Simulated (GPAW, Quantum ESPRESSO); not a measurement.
Consider KF (Pm-3m).

```
K F
1.0
     3.25895    0.00000    0.00000
     0.00000    3.25895    0.00000
     0.00000    0.00000    3.25895
K F
1 1
Direct
  0.00000 0.00000 0.00000
  0.50000 0.50000 0.50000
```

Absorber: atom 2, with 8 K at 2.82 Å (cubic, site symmetry m-3m). Method: GPAW, LDA, full core hole (charged cell), 8-atom cell with 5.6 Å between holes, 5×5×5 k points, dipole transitions, Gaussian full width 0.9 eV up to 4 eV, rising linearly to 3.5 eV at 25 eV.

Question: What does the F K edge look like?

Main maxima up to 24 eV above the zero (height): 3.4 eV (3.00), 5.1 eV (1.97), 11.3 eV (0.89) and 21.6 eV (2.17). A K edge sees empty p states on the absorber. The total-energy difference plus the lowest empty eigenvalue puts the zero at 689.09 eV. One term is added: -9.89 eV, since the hole is spin-paired here and a spin-polarised one costs that much less in the free atom (computed apart). The photon energy is then 679.20 eV. The functional and the charged cell's background leave an error in such absolute values: in the free atom LDA prices this hole 4.7 eV below PBE (computed apart), and PBE is itself good to a few eV.

The F K spectrum (energy from the lowest empty level; intensity scaled to a mean of 1 over the first 20 eV):

| E (eV) | intensity |
| --- | --- |
| -2.0 | 0.00 |
| -1.4 | 0.00 |
| -0.8 | 0.00 |
| -0.2 | 0.01 |
| 0.4 | 0.05 |
| 1.0 | 0.18 |
| 1.6 | 0.36 |
| 2.2 | 0.81 |
| 2.8 | 2.24 |
| 3.4 | 3.00 |
| 4.0 | 2.26 |
| 4.6 | 1.85 |
| 5.2 | 1.96 |
| 5.8 | 1.54 |
| 6.4 | 1.17 |
| 7.0 | 1.15 |
| 7.6 | 0.82 |
| 8.2 | 0.48 |
| 8.8 | 0.30 |
| 9.4 | 0.23 |
| 10.0 | 0.38 |
| 10.6 | 0.70 |
| 11.2 | 0.88 |
| 11.8 | 0.84 |
| 12.4 | 0.75 |
| 13.0 | 0.73 |
| 13.6 | 0.76 |
| 14.2 | 0.80 |
| 14.8 | 0.83 |
| 15.4 | 0.87 |
| 16.0 | 0.90 |
| 16.6 | 0.93 |
| 17.2 | 0.95 |
| 17.8 | 0.95 |
| 18.4 | 0.97 |
| 19.0 | 1.08 |
| 19.6 | 1.32 |
| 20.2 | 1.64 |
| 20.8 | 1.96 |
| 21.4 | 2.15 |
| 22.0 | 2.13 |
| 22.6 | 1.90 |
| 23.2 | 1.57 |
| 23.8 | 1.24 |
| 24.4 | 0.99 |
| 25.0 | 0.85 |
| 25.6 | 0.79 |
| 26.2 | 0.75 |
| 26.8 | 0.72 |
| 27.4 | 0.67 |
| 28.0 | 0.62 |
| 28.6 | 0.57 |
| 29.2 | 0.54 |
| 29.8 | 0.54 |

The holes are only 5.6 Å apart, so the shape is probably not converged with cell size; no larger cell was run here. The mesh is coarse (0.27 Å⁻¹ between points), so small maxima may be mesh ripples. Lifetime broadening is put in by hand, and intensities beyond about 20 eV depend on it and on the partial waves. The structure is a computed Materials Project entry and may be a hypothetical form.

What the underlying runs cost (GPAW, LDA, KF, cutoff 500 eV), all on 4 MPI ranks of Arm Neoverse V2, shared host:

| run | atoms | k-mesh | spectrum's k-mesh | empty bands | core hole | wall time |
| --- | --- | --- | --- | --- | --- | --- |
| SCF | 2 | 8×8×8 | – | – | – | 4.1 s |
| core-level spectrum | 8 | 4×4×4 | 5×5×5 | 85 | FCH | 52 s |

[Banner, clock and machine lines of the logs are left out without a mark of their own.]

[Logs are printed without paths, hosts, clocks, repeated set-up lines and the standing remarks that a program may print on its own settings, such as how far it seeks lower states.]

[Hosts, paths, dates, database ids (printed as entryN), source tags and the programs' standing remarks are cut or masked in the printed files.]

[Lists of maxima count a maximum above −3 eV only where it reaches 4 % of the highest in the window and stands out from its surroundings by 2 % of it (1.5 % where it reaches 55 %); shoulders and weaker maxima are passed over, and of the rest the first, up to two pre-edge ones and the few strongest are named.]

[This study's Quantum ESPRESSO runs used version 7.5.]
